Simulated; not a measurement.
# SiC (F-43m): V_C, q = −1

One charge state (−1) of a vacancy in SiC (F-43m), run in a cell of 64 host atoms with 1 C taken out.

Program: an electronic-structure code. Level of theory: plane-wave PAW DFT, r2SCAN; relaxation and single points of a defect supercell at fixed charge in a uniform background. Results are calculated unless marked as measured.

## Step 1: The starting structure

The cell holds 63 atoms: 32 Si and 31 C. Its edges and angles: a = 8.713 Å, b = 8.713 Å, c = 8.713 Å, α = 90.0°, β = 90.0°, γ = 90.0°. It derives from SiC (space group F-43m). Nearest the centre at fractional (0.375, 0.375, 0.375): Si11 at 1.89 Å, Si18 at 1.89 Å, Si56 at 1.89 Å, Si33 at 1.89 Å, C30 at 3.08 Å, C22 at 3.08 Å, C14 at 3.08 Å, C13 at 3.08 Å. The cell carries charge −1.

The host's dielectric constants go in as inputs: 7.06 for the electrons alone, 10.43 with the ions, computed on the host (DFPT, PBEsol, on the r2SCAN cell), and a cell off the functional's own equilibrium shifts the ionic part.

The cell's shortest repeat is 8.7 Å.

The run is spin-polarised, with the moment locked to 1 μB.

## Step 2: Geometry, r2SCAN

Each atom starts 0.05 Å or so off its site in a random direction: a symmetric start keeps its symmetry, and would miss off-centre moves and Jahn–Teller distortions. Forces are taken at one point at (¼, ¼, ¼). The cell holds 1 electron more than the neutral one, with a uniform background that keeps it neutral on the whole. The electron count is odd, so at least one spin is unpaired; this run locks the moment at 1 μB.

File qm1_M1.relax/input.yaml:

```yaml
crystal:
  lattice:
    - [8.71318497, 0.0, 0.0]
    - [0.0, 0.0, -8.71318497]
    - [0.0, 8.71318497, 0.0]
  atoms:
    - { symbol: Si, position: [0.0, 0.0, 0.0] }
    - { symbol: Si, position: [0.0, 0.25, 0.25] }
    - { symbol: Si, position: [0.25, 0.0, 0.25] }
    - { symbol: Si, position: [0.25, 0.25, 0.0] }
    - { symbol: C, position: [0.125, 0.125, 0.375] }
    - { symbol: C, position: [0.125, 0.375, 0.125] }
    - { symbol: C, position: [0.375, 0.125, 0.125] }
    - { symbol: Si, position: [0.0, 0.0, 0.5] }
    - { symbol: Si, position: [0.0, 0.25, 0.75] }
    - { symbol: Si, position: [0.25, 0.0, 0.75] }
    - { symbol: Si, position: [0.25, 0.25, 0.5] }
    - { symbol: C, position: [0.125, 0.125, 0.875] }
    - { symbol: C, position: [0.125, 0.375, 0.625] }
    - { symbol: C, position: [0.375, 0.125, 0.625] }
    - { symbol: C, position: [0.375, 0.375, 0.875] }
    - { symbol: Si, position: [0.0, 0.5, 0.0] }
    - { symbol: Si, position: [0.0, 0.75, 0.25] }
    - { symbol: Si, position: [0.25, 0.5, 0.25] }
    - { symbol: Si, position: [0.25, 0.75, 0.0] }
    - { symbol: C, position: [0.125, 0.625, 0.375] }
    - { symbol: C, position: [0.125, 0.875, 0.125] }
    - { symbol: C, position: [0.375, 0.625, 0.125] }
    - { symbol: C, position: [0.375, 0.875, 0.375] }
    - { symbol: Si, position: [0.0, 0.5, 0.5] }
    - { symbol: Si, position: [0.0, 0.75, 0.75] }
    - { symbol: Si, position: [0.25, 0.5, 0.75] }
    - { symbol: Si, position: [0.25, 0.75, 0.5] }
    - { symbol: C, position: [0.125, 0.625, 0.875] }
    - { symbol: C, position: [0.125, 0.875, 0.625] }
    - { symbol: C, position: [0.375, 0.625, 0.625] }
    - { symbol: C, position: [0.375, 0.875, 0.875] }
    - { symbol: Si, position: [0.5, 0.0, 0.0] }
    - { symbol: Si, position: [0.5, 0.25, 0.25] }
    - { symbol: Si, position: [0.75, 0.0, 0.25] }
    - { symbol: Si, position: [0.75, 0.25, 0.0] }
    - { symbol: C, position: [0.625, 0.125, 0.375] }
    - { symbol: C, position: [0.625, 0.375, 0.125] }
    - { symbol: C, position: [0.875, 0.125, 0.125] }
    - { symbol: C, position: [0.875, 0.375, 0.375] }
    - { symbol: Si, position: [0.5, 0.0, 0.5] }
    - { symbol: Si, position: [0.5, 0.25, 0.75] }
    - { symbol: Si, position: [0.75, 0.0, 0.75] }
    - { symbol: Si, position: [0.75, 0.25, 0.5] }
    - { symbol: C, position: [0.625, 0.125, 0.875] }
    - { symbol: C, position: [0.625, 0.375, 0.625] }
    - { symbol: C, position: [0.875, 0.125, 0.625] }
    - { symbol: C, position: [0.875, 0.375, 0.875] }
    - { symbol: Si, position: [0.5, 0.5, 0.0] }
    - { symbol: Si, position: [0.5, 0.75, 0.25] }
    - { symbol: Si, position: [0.75, 0.5, 0.25] }
    - { symbol: Si, position: [0.75, 0.75, 0.0] }
    - { symbol: C, position: [0.625, 0.625, 0.375] }
    - { symbol: C, position: [0.625, 0.875, 0.125] }
    - { symbol: C, position: [0.875, 0.625, 0.125] }
    - { symbol: C, position: [0.875, 0.875, 0.375] }
    - { symbol: Si, position: [0.5, 0.5, 0.5] }
    - { symbol: Si, position: [0.5, 0.75, 0.75] }
    - { symbol: Si, position: [0.75, 0.5, 0.75] }
    - { symbol: Si, position: [0.75, 0.75, 0.5] }
    - { symbol: C, position: [0.625, 0.625, 0.875] }
    - { symbol: C, position: [0.625, 0.875, 0.625] }
    - { symbol: C, position: [0.875, 0.625, 0.625] }
    - { symbol: C, position: [0.875, 0.875, 0.875] }
  host:
    repeats: [2, 2, 2]
    atoms:
      - { symbol: Si, position: [0.0, 0.0, 0.0] }
      - { symbol: Si, position: [0.0, 0.5, 0.5] }
      # ... 6 more atoms of the perfect host
total_charge: -1
basis:
  ecutwfc: 500
  xc_grid: 2
hamiltonian:
  xc: r2scan
  pseudopotentials: { kind: paw, paw: { folder: soft_1 } }
kpoints:
  mp_grid: { grid: [1, 1, 1], shift: [0.25, 0.25, 0.25] }
magnetization:
  spin_polarized: true
  initial_magnetization: 1
  spin_locking: { lock_magnetization: hard }
scf:
  occupations: { method: fixed }
  max_iter: 80
output:
  forces: true
  charged_corrections:
    epsilon: 7.06
    static_epsilon: 10.43
    defect_position: [0.375, 0.375, 0.375]
relax:
  f_tol: 0.02
  max_steps: 80
  random_displacement: { amplitude: 0.05, seed: 3979 }
checkpoint:
  write: "../qm1_M1.relax.run"
  compress: false
  write_wavefunctions: true
  write_every: 100000
```

Run with:

```console
> dft run input.yaml --threads 4 --pin off --max-ram 7536MiB --backend cpu --events-out ev --progress --plain --runs-dir out
```

Numbers of over 12 decimals in the logs are rounded to 6 here.

The log of the run:

```text
[... repeated set-up lines and file paths are left out, and long positions are rounded to six places ...]
Warning: This run holds its total moment fixed (magnetization.spin_locking.lock_magnetization: hard) and mixes its density by anderson or broyden (scf.mixing.algorithm, typed or taken by auto). [...]
Engine: dft, aarch64-unknown-linux-gnu
Pseudopotentials: kind: paw
Pseudopotential: Si, paw, valence charge 4, recommended cutoff 500 eV (meta_gga), soft_1/Si.paw
Pseudopotential: C, paw, valence charge 4, recommended cutoff 500 eV (meta_gga), soft_1/C.paw
Functional definition: r2SCAN
  parameter k0 = 0.174
  parameter k1 = 0.065
  parameter a1 = 4.9479
  exchange = r2scan_x(k0 = k0, k1 = k1, a1 = a1)
  correlation = r2scan_c
Crystal: 63 atoms, lattice volume = 661.501 Å³
Basis set: ecut = 500 eV, 16831 PW (Γ), exchange–correlation on 128×128×128 points (8 copies of the dense FFT grid, shifted against one another)
Bands: 190, of which v1, the nominal top of the filled ones, is band 127 counted from 1 (126 counted from 0)
Symmetry: 1 space group operations
k-points: 1
Non-local potential: Si, projectors of the file, l = 0: 2, l = 1: 2, l = 2: 1
Non-local potential: C, projectors of the file, l = 0: 2, l = 1: 2, l = 2: 1
PAW form: soft (Blöchl's): semilocal exchange-correlation on the pseudo side does not see the compensation charge
PAW frozen core: Si, regenerated for the run's functional (the file was generated under x = pbe(κ = 0.804, μ = 0.219515), c = pbe(β = 0.066725))
PAW frozen core: C, regenerated for the run's functional (the file was generated under x = pbe(κ = 0.804, μ = 0.219515), c = pbe(β = 0.066725))
PAW one-centre angular grid: Si, 302 points (default); XC on 160 Gauss nodes
PAW one-centre angular grid: C, 302 points (default); XC on 219 of its mesh's 2255 points in the sphere
Initial density: superposition of atomic densities (chi_scale 0.1, normalization cell)
Starting moments: Σ|m| = 1 μB on 63 of 63 sites
Initial wavefunctions: pseudopotential atomic-orbital guess
Functional: x = r2scan, c = r2scan; τ floored in thin density (d = 2e-4 eV/Å³)
SCF iter   1: F=—  HF=-28293.496332 eV  |F-HF|=—  |Δ(HF+E_count)|=         —  Δρ=7.07e-2 (↑6.98e-2 ↓7.07e-2)  dr2=1.65e2  dr2_τ=4.33e0  dr2_m=9.81e-3  M=1.000 μB ∫|m|=1.001 μB  β_m=1.20  ethr=3.10e-3  ⟨swp⟩=5.0  Hψ=1322  notcnv=0  defer=118
preconditioner: auto → Resta (q_TF=auto, 2.324 Å⁻¹)  ε∞=3.9  [insulator: Δε(μ)=0.084 eV  Ē_g=13.545 eV  n_scr=146 (ndim 8)  ℏωp=23.0 eV  f_vac=0.000  ε∞_Penn≈3.9]
spin=Collinear: Resta preconditioning applied to the charge; magnetization (m = ρ↑ − ρ↓) channel mixes plain (no charge-response kernel on spin).
SCF iter   2: F=—  HF=-28261.525458 eV  |F-HF|=—  |Δ(HF+E_count)|=    3.20e1  Δρ=4.09e-2 (↑4.09e-2 ↓4.08e-2)  dr2=5.31e1  dr2_τ=2.18e-1  dr2_m=5.23e-3  M=1.000 μB ∫|m|=1.142 μB  β_m=1.20  ethr=3.10e-3  ⟨swp⟩=3.0  Hψ=662  notcnv=0  defer=121  κ⁻¹=1.0e0(r=1)
SCF iter   3: F=—  HF=-28251.569437 eV  |F-HF|=—  |Δ(HF+E_count)|=    9.96e0  Δρ=1.59e-2 (↑1.59e-2 ↓1.57e-2)  dr2=4.90e0  dr2_τ=1.99e-2  dr2_m=2.98e-3  M=1.000 μB ∫|m|=1.383 μB  β_m=1.20  ethr=3.10e-3  ⟨swp⟩=3.0  Hψ=662  notcnv=0  defer=121  κ⁻¹=6.0e-2(r=2)
SCF iter   4: F=—  HF=-28251.988323 eV  |F-HF|=—  |Δ(HF+E_count)|=   4.19e-1  Δρ=1.04e-2 (↑1.04e-2 ↓1.04e-2)  dr2=1.73e0  dr2_τ=8.57e-3  dr2_m=5.04e-3  M=1.000 μB ∫|m|=1.701 μB  β_m=1.20  ethr=1.94e-3  ⟨swp⟩=3.0  Hψ=591  notcnv=0  defer=123  κ⁻¹=5.6e-3(r=3)
SCF iter   5: F=—  HF=-28252.358010 eV  |F-HF|=—  |Δ(HF+E_count)|=   3.70e-1  Δρ=2.79e-3 (↑2.66e-3 ↓2.79e-3)  dr2=1.99e-1  dr2_τ=7.06e-4  dr2_m=1.77e-3  M=1.000 μB ∫|m|=2.321 μB  β_m=1.20  ethr=6.84e-4  ⟨swp⟩=3.0  Hψ=466  notcnv=0  defer=123  κ⁻¹=3.5e-4(r=4)
SCF iter   6: F=—  HF=-28252.374366 eV  |F-HF|=—  |Δ(HF+E_count)|=   1.64e-2  Δρ=1.05e-3 (↑1.03e-3 ↓1.05e-3)  dr2=3.26e-2  dr2_τ=1.92e-4  dr2_m=3.36e-4  M=1.000 μB ∫|m|=2.270 μB  β_m=1.20  ethr=7.88e-5  ⟨swp⟩=3.0  Hψ=461  notcnv=0  defer=123  κ⁻¹=2.6e-4(r=5)
SCF iter   7: F=—  HF=-28252.379752 eV  |F-HF|=—  |Δ(HF+E_count)|=   5.39e-3  Δρ=5.73e-4 (↑5.51e-4 ↓5.73e-4)  dr2=8.93e-3  dr2_τ=3.03e-5  dr2_m=1.24e-4  M=1.000 μB ∫|m|=2.240 μB  β_m=1.20  ethr=1.29e-5  ⟨swp⟩=3.0  Hψ=461  notcnv=0  defer=123  κ⁻¹=4.6e-5(r=6)
SCF iter   8: F=—  HF=-28252.382466 eV  |F-HF|=—  |Δ(HF+E_count)|=   2.71e-3  Δρ=2.68e-4 (↑2.51e-4 ↓2.68e-4)  dr2=1.52e-3  dr2_τ=7.83e-6  dr2_m=2.01e-5  M=1.000 μB ∫|m|=2.233 μB  β_m=1.20  ethr=3.53e-6  ⟨swp⟩=3.0  Hψ=607  notcnv=0  defer=123  κ⁻¹=6.3e-6(r=7)
SCF iter   9: F=—  HF=-28252.382887 eV  |F-HF|=—  |Δ(HF+E_count)|=   4.21e-4  Δρ=1.80e-4 (↑1.66e-4 ↓1.80e-4)  dr2=6.40e-4  dr2_τ=2.70e-6  dr2_m=8.51e-6  M=1.000 μB ∫|m|=2.234 μB  β_m=1.20  ethr=5.99e-7  ⟨swp⟩=2.5  Hψ=524  notcnv=0  defer=123  κ⁻¹=2.5e-6(r=8)
SCF iter  10: F=—  HF=-28252.383123 eV  |F-HF|=—  |Δ(HF+E_count)|=   2.36e-4  Δρ=5.75e-5 (↑5.32e-5 ↓5.75e-5)  dr2=8.10e-5  dr2_τ=1.66e-7  dr2_m=2.37e-6  M=1.000 μB ∫|m|=2.230 μB  β_m=1.20  ethr=2.53e-7  ⟨swp⟩=3.0  Hψ=526  notcnv=0  defer=123  κ⁻¹=5.6e-7(r=8)
SCF iter  11: F=—  HF=-28252.383160 eV  |F-HF|=—  |Δ(HF+E_count)|=   3.68e-5  Δρ=3.47e-5 (↑3.14e-5 ↓3.47e-5)  dr2=3.01e-5  dr2_τ=5.83e-8  dr2_m=4.42e-7  M=1.000 μB ∫|m|=2.231 μB  β_m=1.20  ethr=3.20e-8  ⟨swp⟩=3.0  Hψ=511  notcnv=0  defer=123  κ⁻¹=4.0e-6(r=8)
SCF iter  12: F=—  HF=-28252.383172 eV  |F-HF|=—  |Δ(HF+E_count)|=   1.20e-5  Δρ=1.60e-5 (↑1.60e-5 ↓1.60e-5)  dr2=6.83e-6  dr2_τ=1.93e-8  dr2_m=1.57e-7  M=1.000 μB ∫|m|=2.233 μB  β_m=1.20  ethr=3.95e-9  ⟨swp⟩=3.0  Hψ=1291  notcnv=0  κ⁻¹=1.6e-6(r=8)
SCF iter  13: F=—  HF=-28252.383175 eV  |F-HF|=—  |Δ(HF+E_count)|=   2.93e-6  Δρ=1.02e-5 (↑1.02e-5 ↓9.06e-6)  dr2=1.96e-6  dr2_τ=8.24e-9  dr2_m=7.57e-8  M=1.000 μB ∫|m|=2.233 μB  β_m=1.20  ethr=2.70e-9  ⟨swp⟩=4.5  Hψ=1083  notcnv=0  κ⁻¹=9.3e-6(r=8)
SCF iter  14: F=-28252.383177 eV  HF=-28252.383177 eV  |F-HF|=1.64e-7  |Δ(HF+E_count)|=   1.55e-6  Δρ=5.48e-6 (↑5.48e-6 ↓5.08e-6)  dr2=5.50e-7  dr2_τ=2.21e-9  dr2_m=3.52e-8  M=1.000 μB ∫|m|=2.233 μB  ethr=7.77e-10  ⟨swp⟩=4.0  Hψ=1030  notcnv=0
SCF 1 converged in 14 iterations: F = -28252.383177 eV  dr2 = 5.50e-7
  greatest PAW one-centre occupation: 0.671 electrons in one spin orbital (limit 2), on the C atom at site 30 (counted from 0), in its partial waves of l = 0
relax step   1: F+E_penalty+E_count = -28252.38317690 eV  Δ(F+E_penalty+E_count) = +0.000e0 eV  max|allowed force component| = 2.152e0 eV/Å  Δτ_max = 0.0000 Å  (14 SCF iters, dr2 threshold 1.00e-5 eV, accepted)
[... the SCF cycles and remarks between the steps are left out from here to the last step ...]
[...]
relax step  17: F+E_penalty+E_count = -28254.63076259 eV  Δ(F+E_penalty+E_count) = -7.002e-4 eV  max|allowed force component| = 1.925e-2 eV/Å  Δτ_max = 0.0067 Å  (6 SCF iters, dr2 threshold 3.54e-6 eV, accepted)
iter 1 solved again at ethr=2.11e-10 eV; its pass at ethr=3.10e-3 eV (dr2=5.33e-7 eV) is discarded
SCF iter   1: F=—  HF=-28254.630763 eV  |F-HF|=—  |Δ(HF+E_count)|=         —  Δρ=4.46e-6 (↑4.46e-6 ↓4.34e-6)  dr2=5.33e-7  dr2_τ=1.39e-9  dr2_m=7.39e-9  M=1.000 μB ∫|m|=1.229 μB  β_m=1.20  ethr=2.11e-10  ⟨swp⟩=1.0  Hψ=884  notcnv=0  defer=123
SCF iter   2: F=—  HF=-28254.630763 eV  |F-HF|=—  |Δ(HF+E_count)|=   7.09e-8  Δρ=3.32e-6 (↑3.32e-6 ↓3.22e-6)  dr2=3.03e-7  dr2_τ=7.21e-10  dr2_m=9.03e-10  M=1.000 μB ∫|m|=1.229 μB  β_m=1.20  ethr=2.11e-10  ⟨swp⟩=2.0  Hψ=453  notcnv=0  defer=123  κ⁻¹=1.0e0(r=1)
SCF iter   3: F=—  HF=-28254.630763 eV  |F-HF|=—  |Δ(HF+E_count)|=   8.42e-8  Δρ=1.08e-6 (↑1.03e-6 ↓1.08e-6)  dr2=2.77e-8  dr2_τ=1.10e-10  dr2_m=1.29e-9  M=1.000 μB ∫|m|=1.229 μB  β_m=1.20  ethr=3.95e-11  ⟨swp⟩=3.0  Hψ=1134  notcnv=0  κ⁻¹=3.8e-2(r=2)
SCF iter   4: F=—  HF=-28254.630763 eV  |F-HF|=—  |Δ(HF+E_count)|=   1.40e-8  Δρ=5.71e-7 (↑5.71e-7 ↓5.54e-7)  dr2=1.07e-8  dr2_τ=2.61e-11  dr2_m=2.53e-10  M=1.000 μB ∫|m|=1.229 μB  β_m=1.20  ethr=1.09e-11  ⟨swp⟩=3.5  Hψ=833  notcnv=0  κ⁻¹=1.2e-2(r=3)
SCF iter   5: F=-28254.630763 eV  HF=-28254.630763 eV  |F-HF|=1.02e-10  |Δ(HF+E_count)|=   5.52e-9  Δρ=2.70e-7 (↑2.58e-7 ↓2.70e-7)  dr2=2.41e-9  dr2_τ=5.50e-12  dr2_m=1.44e-11  M=1.000 μB ∫|m|=1.229 μB  ethr=4.24e-12  ⟨swp⟩=4.0  Hψ=853  notcnv=0
SCF 18 converged in 5 iterations: F = -28254.630763 eV  dr2 = 2.41e-9
relax step  18: F+E_penalty+E_count = -28254.63076274 eV  Δ(F+E_penalty+E_count) = -1.514e-7 eV  max|allowed force component| = 1.928e-2 eV/Å  Δτ_max = 0.0000 Å  (5 SCF iters, accepted)
NSCF: frozen V_eff on 1 k-points
the band table was solved once a step of the walk had ended and its energy, with any forces and stress, was formed, with the checks that follow a solve (2118 applications of the Hamiltonian). They found nothing against the state; [...]
iter 1 solved again at ethr=1.00e-12 eV; its pass at ethr=3.10e-3 eV (dr2=2.44e-9 eV) is discarded
SCF iter   1: F=—  HF=-28254.630763 eV  |F-HF|=—  |Δ(HF+E_count)|=         —  Δρ=2.70e-7 (↑2.59e-7 ↓2.70e-7)  dr2=2.40e-9  dr2_τ=5.50e-12  dr2_m=1.44e-11  M=1.000 μB ∫|m|=1.229 μB  β_m=1.20  ethr=1.00e-12  ⟨swp⟩=2.0  Hψ=1295  notcnv=0
SCF iter   2: F=-28254.630763 eV  HF=-28254.630763 eV  |F-HF|=1.56e-10  |Δ(HF+E_count)|=  2.62e-10  Δρ=2.05e-7 (↑1.91e-7 ↓2.05e-7)  dr2=1.35e-9  dr2_τ=2.05e-12  dr2_m=2.60e-12  M=1.000 μB ∫|m|=1.229 μB  ethr=1.00e-12  ⟨swp⟩=2.0  Hψ=579  notcnv=0
SCF 19 converged in 2 iterations: F = -28254.630763 eV  dr2 = 1.35e-9
NSCF: frozen V_eff on 1 k-points
the band table was solved once a step of the walk had ended and its energy, with any forces and stress, was formed, with the checks that follow a solve (1346 applications of the Hamiltonian). They found nothing against the state; [...]
SCF converged after 2 iterations
Stability not checked: this state was not tested for a lower state beside it, because the mixer in use, unlike msr1, does not test its closes by its own steps (another_mixer; see scf.mixing.algorithm and scf.lower_state_search)
Magnetization: 1.0000 μB (127.0000 up, 126.0000 down)
Absolute magnetization: 1.2342 μB (∫|ρ↑−ρ↓|, with the PAW one-centre terms)
Spin contamination: 0.0124 ħ² per cell (⟨S²⟩ above its minimum at these occupations)
Per-site moments (μB) at R_I (Å): [(0.000121377, 0.777528), (0.000279021, 0.775046), (8.330735099769508e-5, 0.774074), [... 60 left out ...]
Free energy (F): -28254.630763 eV
Harris-Foulkes:  -28254.630763 eV  (|F-HF|=1.56e-10)
Internal energy: -28254.630763 eV  (E = F + TS)
E sigma→0 (E₀):  -28254.630763 eV
Fermi energy:    10.905875 (↑ 10.905875, ↓ 10.732327) eV
--- Per-component energies (eV) ---
  E_band       = 792.575861
  E_kinetic    = 4196.620085
  E_local      = -3052.259377  (includes V_loc(G=0)·N_el)
  E_nonlocal   = 1387.961988
  E_hartree    = 1046.798595
  E_xc         = -3204.688210
  E_vxc        = -3713.931986  (∫ρ·V_xc dr)
  E_paw        = -19735.779476  (= ΣΔE_a)
  E_vpaw       = -292.139198  (= ΣTr[D̂ρ^β])
  E_aug_tail   = 0.000468  (compensation charges beyond the density's cutoff)
  E_vtau       = 172.726650  (kinetic-family band-sum trace: ∫τ·v_τ [+ j·A + Jᵃ·Aᵃ] dr)
  E_ewald      = -8890.070987
  E_core_change = -3.213850  (= ΣΔE_core)
  E_smearing   = -0.000000  (= −TS)
  E_closure    = 0.000000  (closes the sum)
  E_deformation_potential = -17.893307  (in the stress; not in F)
  Σ components = -28254.630763   (vs F -28254.630763, Δ=0.00e0)
--- Forces (eV/Å), atoms counted from 1 ---
  atom   1  Si     0.00125974     0.00367194    -0.00361524
  atom   2  Si    -0.00672270    -0.00367427    -0.00656935
  [... 2 atoms left out ...]
  atom   5  C      0.00251895    -0.00352212     0.00007322
  atom   6  C      0.00350412    -0.00216392    -0.00497605
  [... 4 atoms left out ...]
  atom  11  Si     0.01137920    -0.00549214    -0.01779783
  [... 1 atom left out ...]
  atom  13  C     -0.00272518     0.00001601     0.00307080
  atom  14  C      0.00764444     0.00405457    -0.01133266
  [... 3 atoms left out ...]
  atom  18  Si     0.00211236     0.00575040     0.01069967
  [... 3 atoms left out ...]
  atom  22  C     -0.00307416     0.01123223     0.00204407
  [... 7 atoms left out ...]
  atom  30  C     -0.00567589     0.00166609     0.00347917
  [... 2 atoms left out ...]
  atom  33  Si     0.01923692     0.01051293    -0.00892590
  [... 22 atoms left out ...]
  atom  56  Si    -0.00420062    -0.00132391     0.01635362
  [... 7 atoms left out ...]
  max |Σ_I F_I| component: 2.73e-3 eV/Å
--- Charged-cell corrections in eV (Makov–Payne, q = -1.000 e, ε = 10.430) ---
  F (periodic)     = -28254.630763  (uncorrected; the corrections below are reported, never added to it)
  E_corr1          = +0.224784  (monopole, q²α_M/2εL)
  F Makov-Payne    = -28254.405979  (F + E_corr1; no measured alignment; for a localised charge, not one spread in a band: unchecked)
  no potential alignment in this run, which stands beside a crystal: run the host's input off dft write-host-input, and read the two finished runs by dft place-levels (neither reads a slab, a wire or a sheet, whose cell leaves a vacuum)
--- Band table (eV) ---
  k-point 0 ↑: bands = ["-6.6076", "-5.8241", "-5.8016", "-5.7074", [... 182 left out ...] "17.8442", "17.8728", "17.9363", "17.9539"]
  k-point 0 ↓: bands = ["-6.5948", "-5.8055", "-5.7947", "-5.6927", [... 182 left out ...] "17.8729", "17.9045", "17.9657", "17.9738"]
--- Relaxed structure (18 steps of the walk, 16 accepted, 0 SCFs on fresh bases) ---
  F+E_penalty+E_count = -28254.63076274 eV   max|allowed force component| = 1.928e-2 eV/Å
  atoms:
    - { symbol: Si, position: [-0.000300, 0.001683, -0.000217] }
    - { symbol: Si, position: [0.001051, 0.250992, 0.250320] }
    [... 2 atoms left out ...]
    - { symbol: C, position: [0.122543, 0.121638, 0.372823] }
    - { symbol: C, position: [0.125970, 0.376694, 0.125920] }
    [... 4 atoms left out ...]
    - { symbol: Si, position: [0.269580, 0.241412, 0.479478] }
    [... 1 atom left out ...]
    - { symbol: C, position: [0.135062, 0.374224, 0.615053] }
    - { symbol: C, position: [0.377929, 0.122724, 0.626722] }
    [... 3 atoms left out ...]
    - { symbol: Si, position: [0.255910, 0.503967, 0.254048] }
    [... 3 atoms left out ...]
    - { symbol: C, position: [0.375817, 0.629353, 0.123282] }
    [... 7 atoms left out ...]
    - { symbol: C, position: [0.375598, 0.629614, 0.627500] }
    [... 2 atoms left out ...]
    - { symbol: Si, position: [0.477417, 0.243794, 0.270421] }
    [... 22 atoms left out ...]
    - { symbol: Si, position: [0.495546, 0.504274, 0.494953] }
    [... 7 atoms left out ...]
```

Wall time 6.6 min (4 threads of Arm Neoverse V1, shared host); peak memory 2.1 GiB.

Step by step:

```csv
step,energy less that of the first step (eV),largest force component (eV/Å)
1,0.0000,2.1515
2,-1.5260,1.4041
3,-2.0872,0.3470
4,-2.1354,0.3061
5,-2.1525,0.1473
6,-2.1603,0.0921
7,-2.1703,0.1554
8,-2.0552,0.8815
9,-2.1928,0.1933
10,-2.2209,0.1435
11,-2.2130,0.3010
12,-2.2321,0.0964
13,-2.2368,0.1399
14,-2.2411,0.0972
15,-2.2452,0.0906
16,-2.2469,0.0734
17,-2.2476,0.0192
18,-2.2476,0.0193
```

Relaxation steps 8, 11 were tried and not accepted.

The atoms that moved most (Å, from the sites as typed, ahead of the random displacement, the mean shift of all atoms taken out):

```csv
atom,dx,dy,dz,length
Si33,-0.200,0.176,0.059,0.272
Si11,0.168,-0.181,0.079,0.259
C13,0.085,-0.089,0.011,0.123
C37,-0.088,0.084,0.007,0.122
Si56,-0.042,-0.046,-0.033,0.070
Si18,0.049,0.033,-0.030,0.066
Si35,-0.034,0.034,-0.004,0.048
C5,-0.024,-0.021,0.034,0.047
```

The largest force component ends at 0.0193 eV/Å, within the tolerance of 0.02 eV/Å. The energy fell by 2.25 eV, counted from the randomly displaced start.

Neighbours of the ideal centre at the end:

```csv
atom,distance (Å)
Si33,1.713
Si11,1.740
Si18,1.857
Si56,1.861
C13,2.957
C37,2.959
C6,3.069
C45,3.085
C36,3.094
C14,3.105
C20,3.106
C7,3.111
C5,3.116
C22,3.118
C30,3.124
C52,3.129
```

[end of part 1 of 2]

[Logs are printed without paths, hosts, clocks, repeated set-up lines and the standing remarks that a program may print on its own settings, such as how far it seeks lower states.]

[Hosts, paths, dates, database ids (printed as entryN), source tags and the programs' standing remarks are cut or masked in the printed files.]

[A defect's name tells the site on which it was built; relaxed atoms can leave that site.]

[For some hosts the program warned that the k-mesh of the response run may be too coarse for force constants and the static dielectric constant; such warnings are not shown here.]
